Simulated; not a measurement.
## LiF (Griceite, Fm-3m): optical mode 2 T1u, doublet against strain, fitted and tested on a withheld row

System: LiF (Griceite, Fm-3m), 1 Li and 1 F in the cell. From the study “LiF (Griceite, Fm-3m) under biaxial strain in the (111) plane”.

Method: DFT LDA, scalar-relativistic, plane waves, PAW; PAW set soft_1. Settings shared by all rows: cutoff 420 eV. These are harmonic frequencies at zero temperature: anharmonic shifts, linewidths and thermal expansion are left out. The PAW files were made for PBE; the program adapts parts of them to the functional of the run, but their partial waves stay those of PBE, an approximation that was not tested in this session. Only the zone centre was solved, so an instability at another wavevector cannot show here.

Without the LO-TO term; optical modes are counted from below at rest and tracked from member to member by their patterns, and modes that stay within 0.3 cm⁻¹ of each other stand once; labels, where given, are those at rest; the edges not held and the atoms are relaxed in each cell.

The table, with one value held back:

| strain (%) | optical mode 2 T1u, doublet (cm⁻¹) |
| --- | --- |
| -4 | 391.7 |
| -3 | ? |
| -2 | 365.9 |
| -1 | 352.6 |
| 0 | 339.1 |
| 1 | 325.3 |
| 2 | 311.4 |
| 3 | 297.1 |
| 4 | 282.6 |

What optical mode 2 T1u, doublet should the row at strain = -3 % hold? Fit a suitable law to the other rows.

**Law.** A mode that keeps its pattern shifts smoothly with strain, linearly at first; a cubic holds the slope and its change. In symbols, ω = c0 + c1 x + c2 x² + c3 x³, x in %, with optical mode 2 T1u, doublet in cm⁻¹.

**Fit.** Least squares on 8 rows gives c0 = 339.1, c1 = -13.63, c2 = -0.12147 and c3 = -4.5189e-4.

| strain (%) | computed | fit | computed − fit |
| --- | --- | --- | --- |
| -4 | 391.7 | 391.71 | -0.01 |
| -2 | 365.9 | 365.88 | 0.02 |
| -1 | 352.6 | 352.61 | -0.01 |
| 0 | 339.1 | 339.10 | 0.00 |
| 1 | 325.3 | 325.35 | -0.05 |
| 2 | 311.4 | 311.35 | 0.05 |
| 3 | 297.1 | 297.10 | 0.00 |
| 4 | 282.6 | 282.61 | -0.01 |

At zero strain the mode shifts by -13.6 cm⁻¹, or -4.02 %, for each percent of strain.

**Prediction.** At strain = -3 % the law predicts 378.91 cm⁻¹. The computed value is 378.9 cm⁻¹, within one unit of its last digit of the prediction. The row lies between fitted rows, so this is an interpolation. The miss is of the size of the rounding of the printed values.

Wall times in the study that this comes from, which may hold more runs than are used here (LDA, LiF, 2 atoms, cutoff 420 eV), all on 4 threads of Arm Neoverse N1, shared host:

| run | k-mesh | runs | wall time |
| --- | --- | --- | --- |
| cell relaxation | 10×10×10 | 2 | 0.81 to 2.6 s each |
| cell relaxation | 12×12×12 | 9 | 1.6 to 5.5 s each |
| DFPT phonons | 12×12×12 | 9 | 6.2 to 11 s each |

[Hosts, paths, dates, database ids (printed as entryN), source tags and the programs' standing remarks are cut or masked in the printed files.]
